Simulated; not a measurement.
**What other settings do to the phonons of SmB2 (P6/mmm)**

Aim: a phonon run on SmB2 (P6/mmm) at the usual settings, then tests of other inputs against it.

Main program and level: unnamed code; DFT PBEsol, scalar-relativistic, plane waves, PAW.

In doubt: a part-filled 4f shell, where there is one, can sit in one of many states, so energies may not be the lowest and differences between runs may mislead; derivatives with an open 4f shell can jump between states, which bears on forces and vibrations.

## (1) Starting point

Symmetry: P6/mmm, No. 191, hexagonal system. Conventional cell: a = 3.209 Å, b = 3.209 Å, c = 4.086 Å, α = 90.00°, β = 90.00°, γ = 120.00°. Nearest to Sm lie 12 B at 2.76 Å. B has 3 B at 1.85 Å and 6 Sm at 2.76 Å nearest. Farther neighbours are not listed.

## (2) Zone-centre response

The cell comes from relaxations at this level that are not shown. The zone centre comes first: it holds the modes that light can see, as far as symmetry allows. No field response is asked, since the mesh shows no gap.

Input file input.yaml:

```yaml
crystal:
  lattice:
    - [3.2094846073, 0.0, 0.0]
    - [-1.6047423036, 2.7794952029, 0.0]
    - [0.0, 0.0, 4.0861234538]
  atoms:
    - { symbol: Sm, position: [0.0, 0.0, 0.0], spin: 5.91 }
    - { symbol: B, position: [0.3333333333, 0.6666666667, 0.5] }
    - { symbol: B, position: [0.6666666667, 0.3333333333, 0.5] }
kpoints:
  mp_grid: { grid: [15, 15, 12] }
hamiltonian:
  xc: pbesol
scf:
  occupations: { method: gaussian, width: 0.15 }
output:
  eigenvalues: true
  populations: true
magnetization:
  spin_polarized: true
phonons:
  method: dfpt
```

The run is started by

```console
$ dft run input.yaml --threads 4 --pin off --max-ram 14336MiB --backend cpu --events-out ev --progress --plain --runs-dir out
```

Numbers of over 12 decimals in the logs are rounded to 6 here.

The program printed:

```text
Sm: projections on atomic orbitals take those of the free atom [Kr 4d10] 4f6 5s2 5p6 5d0 6s2, of charge +0.00 (hamiltonian.pseudopotentials.projection_atoms); the dataset's partial waves leave at most 1.0e-3 of an orbital's norm unspanned inside its sphere
band count auto-derived: 19 (N_el = 22.0; filled up to band 11; 18 by the electrons, moments and atoms)
zone centre: on kpoints.mp_grid the ground state, and the responses unless they are solved on pairs of k-points, stand on 448 of the mesh's 2700 k-points, reduced under 4 symmetry operations, with k and −k counted as one. Each operation leaves every solved displacement unchanged or reverses it
Engine: dft, aarch64-unknown-linux-gnu
Pseudopotentials: kind: paw
Pseudopotential: Sm, paw, valence charge 16, recommended cutoff 420 eV (normal), Sm.paw
Pseudopotential: B, paw, valence charge 3, recommended cutoff 420 eV (normal), B.paw
Functional definition: PBEsol
  exchange = pbesol_x
  correlation = pbesol_c
Crystal: 3 atoms, lattice volume = 36.451 Å³
Basis set: ecut = 420 eV, 745 PW (Γ), exchange–correlation on 48×48×60 points (8 copies of the dense FFT grid, shifted against one another)
Bands: 19, of which v1, the nominal top of the filled ones, is band 11 counted from 1 (10 counted from 0)
Symmetry: 24 space group operations
Space group: P6/mmm (ITA 191), of the structure as read, at distance tolerance 3.3e-5 Å
Magnetic group: BNS 191.233 (UNI 1463), of the structure as read, at distance tolerance 3.3e-5 Å
k-points: 189 of 2700
Non-local potential: Sm, projectors of the file, l = 0: 3, l = 1: 2, l = 2: 2, l = 3: 3
Non-local potential: B, projectors of the file, l = 0: 2, l = 1: 2, l = 2: 1
PAW form: soft (Blöchl's): semilocal exchange-correlation on the pseudo side does not see the compensation charge
PAW frozen core: Sm, regenerated for the run's functional, and the local potential with it (the file was generated under x = pbe(κ = 0.804, μ = 0.219515), c = pbe(β = 0.066725))
PAW frozen core: B, regenerated for the run's functional, and the local potential with it (the file was generated under x = pbe(κ = 0.804, μ = 0.219515), c = pbe(β = 0.066725))
PAW one-centre angular grid: Sm, 590 points (default); XC on 64 Gauss nodes
PAW one-centre angular grid: B, 110 points (default); XC on 64 Gauss nodes
Initial density: superposition of atomic densities (chi_scale 0.1, normalization cell, long waves kept (reshape's long-wave potential 0.00 eV rms))
Starting moments: Σ|m| = 5.91 μB on 1 of 3 sites
Initial wavefunctions: pseudopotential atomic-orbital guess
Functional: x = pbesol(κ = 0.804, μ = 0.123457), c = pbesol(β = 0.046)
SCF 1 converged in 14 iterations: F = -8451.065293 eV  dr2 = 1.05e-8
  greatest PAW one-centre occupation: 0.990 electrons in one spin orbital (limit 2), on the Sm atom at site 0 (counted from 0), in its partial waves of l = 0
a single point of the input's cell can leave the moments in the input for a lower state (scf.lower_state_search): this run first made a single point of its cell. This run's own SCFs start from the density of the state that the single point found, with the moments in the input. The single point stayed on the moments in the input.
k-points: 448 of 2700 (irreducible under 4 space group operations, time reversal used)
Initial density: read from a saved state, or passed on in memory by an earlier SCF of this step, an earlier step, the calling program or the single point that the run made first
Stability of the state it starts from, as read at its close in the collinear treatment: not read negative (Ritz values of 1 − χ₀K, real part plus size of imaginary part, from 0.33 to 0.44, by its mixing steps under the symmetry group of the SCF that read it); its run was given moments
Starting moments: Σ|m| = 5.91 μB on 1 of 3 sites; this step starts from the density that it was given
iter 1 solved again at ethr=1.10e-8 eV; its pass at ethr=3.10e-3 eV (dr2=2.42e-6 eV) is discarded
SCF iter   1: F=—  HF=-8451.065293 eV  |F-HF|=—  |Δ(HF+E_count)|=         —  Δρ=5.94e-7 (↑5.94e-7 ↓1.58e-7)  dr2=1.48e-10  dr2_m=3.31e-11  M=5.700 μB ∫|m|=5.899 μB  β_m=0.65  ethr=1.10e-8  ⟨swp⟩=3.7  Hψ=127668  notcnv=0
preconditioner: auto → none  [metal: Δε(μ)=0.001 eV  Ē_g=10.796 eV  σ=0.150 eV  W_gap=0.00  n_scr=8 (ndim 8)  ℏωp=27.5 eV  f_vac=0.000  D(μ)=8.79/eV (n_scr^D=182)]
SCF iter   2: F=—  HF=-8451.065293 eV  |F-HF|=—  |Δ(HF+E_count)|=   9.60e-9  Δρ=1.99e-7 (↑1.99e-7 ↓1.48e-7)  dr2=8.78e-11  dr2_m=1.37e-12  M=5.700 μB ∫|m|=5.899 μB  β_m=0.37  ethr=1.00e-12  ⟨swp⟩=2.9  Hψ=33588  notcnv=0
SCF iter   3: F=—  HF=-8451.065293 eV  |F-HF|=—  |Δ(HF+E_count)|=  3.82e-11  Δρ=1.03e-7 (↑1.03e-7 ↓3.56e-8)  dr2=1.44e-12  dr2_m=1.21e-12  M=5.700 μB ∫|m|=5.899 μB  β_m=0.48  ethr=1.00e-12  ⟨swp⟩=2.3  Hψ=22945  notcnv=0
SCF iter   4: F=—  HF=-8451.065293 eV  |F-HF|=—  |Δ(HF+E_count)|=  1.46e-11  Δρ=1.48e-7 (↑1.48e-7 ↓2.55e-8)  dr2=6.52e-12  dr2_m=2.15e-12  M=5.700 μB ∫|m|=5.899 μB  β_m=0.50  ethr=1.00e-12  ⟨swp⟩=1.0  Hψ=17024  notcnv=0
SCF iter   5: F=—  HF=-8451.065293 eV  |F-HF|=—  |Δ(HF+E_count)|=  3.09e-11  Δρ=5.20e-8 (↑5.20e-8 ↓3.25e-8)  dr2=7.43e-13  dr2_m=4.60e-13  M=5.700 μB ∫|m|=5.899 μB  β_m=0.53  ethr=1.00e-12  ⟨swp⟩=1.5  Hψ=19929  notcnv=0
SCF iter   6: F=—  HF=-8451.065293 eV  |F-HF|=—  |Δ(HF+E_count)|=    0.00e0  Δρ=4.90e-8 (↑4.90e-8 ↓1.77e-8)  dr2=4.32e-13  dr2_m=3.30e-13  M=5.700 μB ∫|m|=5.899 μB  β_m=0.76  ethr=1.00e-12  ⟨swp⟩=1.0  Hψ=17024  notcnv=0
SCF iter   7: F=—  HF=-8451.065293 eV  |F-HF|=—  |Δ(HF+E_count)|=  1.82e-12  Δρ=1.31e-8 (↑1.31e-8 ↓9.13e-9)  dr2=2.22e-14  dr2_m=2.90e-14  M=5.700 μB ∫|m|=5.899 μB  β_m=0.79  ethr=1.00e-12  ⟨swp⟩=4.1  Hψ=66818  notcnv=0
SCF iter   8: F=—  HF=-8451.065293 eV  |F-HF|=—  |Δ(HF+E_count)|=         —  Δρ=1.56e-8 (↑1.56e-8 ↓3.20e-9)  dr2=4.39e-14  dr2_m=2.72e-14  M=5.700 μB ∫|m|=5.899 μB  β_m=0.79  ethr=1.00e-12  ⟨swp⟩=1.0  Hψ=17024  notcnv=0
Mixer restart at iter 8: flushing history
SCF iter   9: F=-8451.065293 eV  HF=-8451.065293 eV  |F-HF|=0.00e0  |Δ(HF+E_count)|=  1.82e-12  Δρ=2.94e-8 (↑2.94e-8 ↓4.68e-9)  dr2=2.13e-13  dr2_m=8.72e-14  M=5.700 μB ∫|m|=5.899 μB  ethr=1.00e-12  ⟨swp⟩=3.2  Hψ=56929  notcnv=0
SCF 2 converged in 9 iterations: F = -8451.065293 eV  dr2 = 2.13e-13
DFPT response loops at Γ: preconditioner auto → Kerker (q_TF=auto, 2.508 Å⁻¹) (partly filled bands, converged f_vac=0.000); β = 1.00, the filter's whole step (`scf.mixing.beta` (0.30) is not read by the response loops under this deck's `scf.mixing.preconditioner`; to damp them name `kerker` or `kerker_dos`, under which they read `scf.mixing.beta`, and type it under 1.00, their step now; both keys bind the ground state too); Broyden in place of MSR1
SCF converged after 9 iterations
Magnetization: 5.7005 μB (13.8502 up, 8.1498 down)
Absolute magnetization: 5.8998 μB (∫|ρ↑−ρ↓|, with the PAW one-centre terms)
Spin contamination: 0.1059 ħ² per cell (⟨S²⟩ above its minimum at these occupations)
Per-site moments (μB) at R_I (Å): [(5.369589, 1.137760), (-0.030289, 0.764361), (-0.030289, 0.764361)]
Free energy (F): -8451.065293 eV
Harris-Foulkes:  -8451.065293 eV  (|F-HF|=0.00e0)
Internal energy: -8450.966461 eV  (E = F + TS)
E sigma→0 (E₀):  -8451.015877 eV
Entropy (-TS):   -0.098833 eV (-32.944 meV/atom)
Fermi energy:    14.304517 eV
--- Per-component energies (eV) ---
  E_band       = 94.415430
  E_kinetic    = 442.565851
  E_local      = -1308.228957  (includes V_loc(G=0)·N_el)
  E_nonlocal   = 407.668624
  E_hartree    = 519.644399
  E_xc         = -244.908682
  E_vxc        = -275.994316  (∫ρ·V_xc dr)
  E_paw        = -6269.086671  (= ΣΔE_a)
  E_vpaw       = -210.884584  (= ΣTr[D̂ρ^β])
  E_aug_tail   = -0.000006  (compensation charges beyond the density's cutoff)
  E_ewald      = -1999.162198
  E_core_change = 0.541180  (= ΣΔE_core)
  E_smearing   = -0.098833  (= −TS)
  E_closure    = -0.000000  (closes the sum)
  Σ components = -8451.065293   (vs F -8451.065293, Δ=0.00e0)
--- Band table (eV; the first three rows and the last of 896) ---
  k-point 0 ↑: bands = [... 7 lower, 13.5780, 13.9256, 13.9256, 14.0150, 14.0150, 14.0189, 14.0189, 14.2316, ... 4 higher]
  k-point 1 ↑: bands = [... 7 lower, 13.5778, 13.8070, 13.8070, 14.0247, 14.0247, 14.1806, 14.1806, 14.2316, ... 4 higher]
  k-point 2 ↑: bands = [... 7 lower, 13.6627, 13.6924, 13.6924, 14.0413, 14.0413, 14.2316, 14.4343, 14.4343, ... 4 higher]
  k-point 447 ↓: bands = [... 7 lower, 13.6573, 14.5961, 17.4435, 17.4619, 17.7199, 17.7365, 17.7827, 17.9279, ... 4 higher]
--- Phonons (Γ-DFPT): 4 representative perturbations + reference, on 448 of 2700 k-points (Σ response iterations 12) ---
  k mesh reduced under 4 symmetry operations, with k and −k counted as one. Each operation leaves every solved displacement unchanged or reverses it
  ASR residual: 2.157e-5 → 0.000e0 eV/Å²; symmetrization residual: 2.420e-7 eV/Å²
  ASR residual per site (eV/Å²): 2.16e-5 8.32e-7 8.32e-7
  Γ frequencies (cm⁻¹): 0.00 0.00 0.00 277.32 277.32 317.88 558.89 558.89 590.89
  non-analytic LO–TO correction: not included (Born effective charges unavailable; polar crystals: no LO–TO splitting at Γ)
--- Löwdin populations: 3 sites ---
  site symbol       q [e]    m [muB]
     0     Sm     15.8351     5.7937
     1      B      3.0698    -0.0497
     2      B      3.0698    -0.0497
  spilling = 0.001151 (of n_electrons = 22.000000)
```

It took 78 s on 4 threads of Arm Neoverse V1, shared host; peak memory 1.8 GiB; 4.7 min of CPU time.

This step gave:

- magnetization: 5.700 μB
- absolute magnetization: 5.900 μB
- site moments: 5.370, -0.03029, -0.03029 μB
- volume per atom: 12.15 Å³
- gap on the k-mesh: 0 eV
- sum-rule residual before enforcement: 2.16e-5 eV/Å²
- point group: 6/mmm
- highest optical mode at the zone centre (no LO-TO term): 590.9 cm⁻¹
- lowest optical zone-centre mode: 277.3 cm⁻¹

Patterns of degenerate modes are one choice out of their space. Modes at Γ, with each element's share of the kinetic energy:

| mode | frequency (cm⁻¹) | symmetry | Sm % | B % |
| --- | --- | --- | --- | --- |
| 1 | 0.0 | acoustic | 87 | 13 |
| 2 | 0.0 | acoustic | 87 | 13 |
| 3 | 0.0 | acoustic | 87 | 13 |
| 4 | 277.3 | E1u | 13 | 87 |
| 5 | 277.3 | E1u | 13 | 87 |
| 6 | 317.9 | A2u | 13 | 87 |
| 7 | 558.9 | E2g | 0 | 100 |
| 8 | 558.9 | E2g | 0 | 100 |
| 9 | 590.9 | B1g | 0 | 100 |

Displacements in mode 4 (277.3 cm⁻¹), the largest set to 1:
```
Sm1  0.00 -0.14  0.00
B2   0.00  1.00  0.00
B3   0.00  1.00  0.00
```

Displacements in mode 7 (558.9 cm⁻¹), the largest set to 1:
```
Sm1  0.00  0.00  0.00
B2  -0.01 -1.00  0.00
B3   0.01  1.00  0.00
```

Before it was imposed, the acoustic sum rule was missed by 2.2e-5 eV/Å². Small misses are needed for a sound result but don't prove that mesh and cutoff are converged. The lowest optical mode is real, 277 cm⁻¹.

## (3) The dispersion

Stability and thermal properties need the whole zone. Linear response on a 3×3×4 q mesh gives force constants as far as a supercell of that size would.

input.yaml: that of step 2 with these lines changed.

```diff
@@ -22 +22,9 @@
   method: dfpt
+  qmesh: [3, 3, 4]
+  temperatures: { t_max: 1000, t_step: 50 }
+  qpath:
+    path:
+      - [[0.0, 0.0, 0.0], [0.5, 0.0, 0.0], [0.33333333, 0.33333333, 0.0], [0.0, 0.0, 0.0], [0.0, 0.0, 0.5], [0.5, 0.0, 0.5], [0.33333333, 0.33333333, 0.5], [0.0, 0.0, 0.5]]
+      - [[0.5, 0.0, 0.5], [0.5, 0.0, 0.0]]
+      - [[0.33333333, 0.33333333, 0.5], [0.33333333, 0.33333333, 0.0]]
+    npoints: 10
```

The program printed:

```text
Warning: phonons: the dynamical matrix that this run interpolates holds no multipole term above the dipole-dipole one, and a site of this crystal is no centre of inversion, so its interpolated transverse optical and acoustic branches and sound speeds can stay off near Gamma, and the density of states and the thermodynamics with them. What a run solves at a wave vector of phonons.qpoints, Gamma apart, where the deck admits one, is free of this, and under fd what a larger phonons.supercell samples
[...]
Crystal: 3 atoms, lattice volume = 36.451 Å³
Basis set: ecut = 420 eV, 745 PW (Γ), exchange–correlation on 48×48×60 points (8 copies of the dense FFT grid, shifted against one another)
Bands: 19, of which v1, the nominal top of the filled ones, is band 11 counted from 1 (10 counted from 0)
Symmetry: 24 space group operations
[...]
k-points: 189 of 2700
[...]
Starting moments: Σ|m| = 5.91 μB on 1 of 3 sites
[...]
SCF 1 converged in 14 iterations: F = -8451.065293 eV  dr2 = 1.05e-8
[...]
SCF iter   9: F=-8451.065293 eV  HF=-8451.065293 eV  |F-HF|=1.82e-12  |Δ(HF+E_count)|=  3.64e-12  Δρ=5.77e-8 (↑5.77e-8 ↓7.49e-9)  dr2=1.17e-12  dr2_m=2.82e-13  M=5.700 μB ∫|m|=5.899 μB  ethr=1.00e-12  ⟨swp⟩=3.0  Hψ=23708  notcnv=0
SCF 2 converged in 9 iterations: F = -8451.065293 eV  dr2 = 1.17e-12
[...]
SCF iter   1: F=—  HF=-8451.065293 eV  |F-HF|=—  |Δ(HF+E_count)|=         —  Δρ=2.92e-7 (↑2.92e-7 ↓5.22e-8)  dr2=1.68e-11  dr2_m=9.49e-12  M=5.700 μB ∫|m|=5.899 μB  β_m=0.30  ethr=5.61e-9  ⟨swp⟩=4.0  Hψ=55048  notcnv=0
eigensolver tolerance schedule: the retry pair's looser diagonalisation over-reported the residual by 73575.08 of it (diagonalisation noise at 0.15 of the residual, at the tolerance the schedule requests for it); recorded, not acted on — ethr = c·dr2/N_el stays at c = 1.0e-1
SCF iter   2: F=—  HF=-8451.065293 eV  |F-HF|=—  |Δ(HF+E_count)|=   2.76e-8  Δρ=1.28e-6 (↑1.28e-6 ↓1.34e-7)  dr2=5.85e-10  dr2_m=1.39e-10  M=5.700 μB ∫|m|=5.899 μB  β_m=0.30  ethr=1.00e-12  ⟨swp⟩=2.8  Hψ=12933  notcnv=0
SCF iter   3: F=-8451.065293 eV  HF=-8451.065293 eV  |F-HF|=0.00e0  |Δ(HF+E_count)|=  3.09e-11  Δρ=2.16e-8 (↑2.16e-8 ↓1.75e-8)  dr2=8.69e-13  dr2_m=3.29e-14  M=5.700 μB ∫|m|=5.899 μB  ethr=1.00e-12  ⟨swp⟩=2.5  Hψ=21787  notcnv=0
SCF 3 converged in 3 iterations: F = -8451.065293 eV  dr2 = 8.69e-13
phonons: the bands overlap, so this run is a metal and interpolates without the dipole-dipole term. If the crystal is really an insulator or semiconductor, its LO-TO splitting is missing
NSCF: frozen V_eff on 189 k-points
[...]
DFPT response loops at q = (0, 0, 0) (fractional): preconditioner auto → Kerker (q_TF=auto, 2.508 Å⁻¹) (partly filled bands, converged f_vac=0.000); β = 1.00, the filter's whole step (`scf.mixing.beta` (0.30) is not read by the response loops under this deck's `scf.mixing.preconditioner`; to damp them name `kerker` or `kerker_dos`, under which they read `scf.mixing.beta`, and type it under 1.00, their step now; both keys bind the ground state too); Broyden in place of MSR1
[...]
SCF converged after 9 iterations
Magnetization: 5.7005 μB (13.8502 up, 8.1498 down)
Absolute magnetization: 5.8998 μB (∫|ρ↑−ρ↓|, with the PAW one-centre terms)
[...]
Per-site moments (μB) at R_I (Å): [(5.369589, 1.137760), (-0.030289, 0.764361), (-0.030289, 0.764361)]
Free energy (F): -8451.065293 eV
[...]
Internal energy: -8450.966461 eV  (E = F + TS)
E sigma→0 (E₀):  -8451.015877 eV
Entropy (-TS):   -0.098833 eV (-32.944 meV/atom)
Fermi energy:    14.304517 eV
[...]
--- Band table (eV; the first three rows and the last of 378) ---
  k-point 0 ↑: bands = [... 7 lower, 13.5780, 13.9256, 13.9256, 14.0149, 14.0149, 14.0189, 14.0189, 14.2316, ... 4 higher]
  k-point 1 ↑: bands = [... 7 lower, 13.5778, 13.8070, 13.8070, 14.0247, 14.0247, 14.1806, 14.1806, 14.2316, ... 4 higher]
  k-point 2 ↑: bands = [... 7 lower, 13.6627, 13.6924, 13.6924, 14.0413, 14.0413, 14.2316, 14.4343, 14.4343, ... 4 higher]
  k-point 188 ↓: bands = [... 7 lower, 14.8225, 14.8225, 17.4645, 17.6302, 17.6302, 17.7612, 17.7612, 17.7739, ... 4 higher]
--- Phonons (Γ-DFPT): 4 representative perturbations + reference (Σ response iterations 12) ---
  ASR residual: 4.759e-5 → 0.000e0 eV/Å²; symmetrization residual: 3.204e-7 eV/Å²
  ASR residual per site (eV/Å²): 4.76e-5 2.52e-6 2.52e-6
  Γ frequencies (cm⁻¹): 0.00 0.00 0.00 277.32 277.32 317.88 558.89 558.89 590.89
--- Phonons (arbitrary-q DFPT): 9 irreducible q on the 3×3×4 mesh ---
  q = [0.0000, 0.0000, 0.0000] (star 1, of the zone-centre solve; hermiticity 7.37e-8, symmetrization 3.48e-11): -0.00 -0.00 0.00 277.32 277.32 317.88 558.89 558.89 590.89
  q = [0.0000, 0.0000, 0.2500] (star 2, 4 solved perturbations in 2184 linear systems a pass and spin channel, the states on 768 of 2700 k-point pairs; hermiticity 8.70e-8, symmetrization 1.64e-9): 76.35 76.35 103.64 269.90 269.90 335.18 545.09 545.09 570.02
[...]
q = [0.0000, 0.3333, 0.0000] (star 6, 6 solved perturbations on 840 of 2700 k-point pairs; hermiticity 6.01e-8, symmetrization 2.75e-10): 74.73 112.38 134.58 383.43 393.82 495.66 541.94 582.32 640.94
[...]
sum rule: each row above includes the acoustic sum rule's correction from the zone centre's row sums; it moved no ω² by more than (0.29 cm⁻¹)²
  mesh force constants: q→R imaginary residual 0.00e0; ASR residual 4.759e-5 → 0.000e0 eV/Å²; symmetrization residual 1.243e-14 eV/Å²
  interpolated dispersion: 93 rows × 9 modes
  density of states and harmonic sums: on the 24×24×16 q-mesh, interpolated from the force constants of a 3×3×4 supercell (no non-analytic term)
  largest difference from the sums on the solved wave vectors: F 1.90e-2 eV, S 2.61e-5 and C_V 7.15e-6 eV/K
  zero-point energy: 0.206463 eV/cell   skipped modes (ω ≤ 0): 3   left out of the sums: 3.62e-5 of the cell's modes: C_V's classical limit lies that fraction below 3 k_B per atom; for a crystal, a wire or a layer, F and S can be off by more, and a phonons.interpolated_qmesh denser along its periods is the remedy for the sampling
--- Löwdin populations: 3 sites ---
  site symbol       q [e]    m [muB]
     0     Sm     15.8351     5.7937
     1      B      3.0698    -0.0497
     2      B      3.0698    -0.0497
  spilling = 0.001151 (of n_electrons = 22.000000)
```

It took 16 min on 4 threads; peak memory 4.9 GiB; 63 min of CPU time.

This step gave:

```
sum-rule residual before enforcement                       : 4.76e-5 eV/Å²
lowest frequency on the path                               : 0 cm⁻¹
highest frequency on the path or at a solved wavevector    : 650.4 cm⁻¹
mean frequency                                             : 370.1 cm⁻¹
Debye temperature (second moment)                          : 785 K
logarithmic mean frequency                                 : 291.8 cm⁻¹
lowest mode on the q mesh (acoustic modes at Γ apart)      : 74.73 cm⁻¹
zero-point energy per atom                                 : 68.82 meV
heat capacity at 300 K                                     : 18.60 J/(mol atoms K)
vibrational entropy at 300 K                               : 20.24 J/(mol atoms K)
edges of the widest gap between branches, on path and mesh : 149, 260.1 cm⁻¹
```

Frequencies (cm⁻¹) solved at each irreducible wavevector; negative means imaginary. Frequencies by wavevector, by row:

| q in reciprocal lattice units | star | mode 1 | mode 2 | mode 3 | mode 4 | mode 5 | mode 6 | mode 7 | mode 8 | mode 9 |
| --- | --- | --- | --- | --- | --- | --- | --- | --- | --- | --- |
| 0 0 0 | 1 | 0 | 0 | 0 | 277.3 | 277.3 | 317.9 | 558.9 | 558.9 | 590.9 |
| 0 0 0.25 | 2 | 76.3 | 76.3 | 103.6 | 269.9 | 269.9 | 335.2 | 545.1 | 545.1 | 570 |
| 0 0 -0.5 | 1 | 113.2 | 113.2 | 141.1 | 260.1 | 260.1 | 358.2 | 541.7 | 541.7 | 573.6 |
| 0 0.3333 0 | 6 | 74.7 | 112.4 | 134.6 | 383.4 | 393.8 | 495.7 | 541.9 | 582.3 | 640.9 |
| 0 0.3333 0.25 | 12 | 90 | 94.3 | 126.6 | 378.4 | 395.9 | 497.2 | 538.8 | 585 | 638.6 |
| 0 0.3333 -0.5 | 6 | 88.5 | 103.2 | 109.4 | 378.8 | 397.8 | 500.5 | 543.9 | 584.6 | 635.3 |
| 0.3333 0.3333 0 | 2 | 118.5 | 125.3 | 125.3 | 471.6 | 471.6 | 548 | 548 | 581.1 | 582 |
| 0.3333 0.3333 0.25 | 4 | 109.3 | 121.8 | 121.8 | 462.1 | 462.1 | 556.7 | 556.7 | 571.6 | 578.1 |
| 0.3333 0.3333 -0.5 | 2 | 89.2 | 117 | 117 | 456.8 | 456.8 | 556.8 | 565.2 | 565.2 | 574.1 |

Symmetry leaves 9 wavevectors to solve. The lowest mode among them, the acoustic zeros apart, lies at q = (0, 0.333, 0) and is real, 74.7 cm⁻¹.

(Continued in part 2 of 2.)

[Logs are printed without paths, hosts, clocks, repeated set-up lines and the standing remarks that a program may print on its own settings, such as how far it seeks lower states.]

[Hosts, paths, dates, database ids (printed as entryN), source tags and the programs' standing remarks are cut or masked in the printed files.]
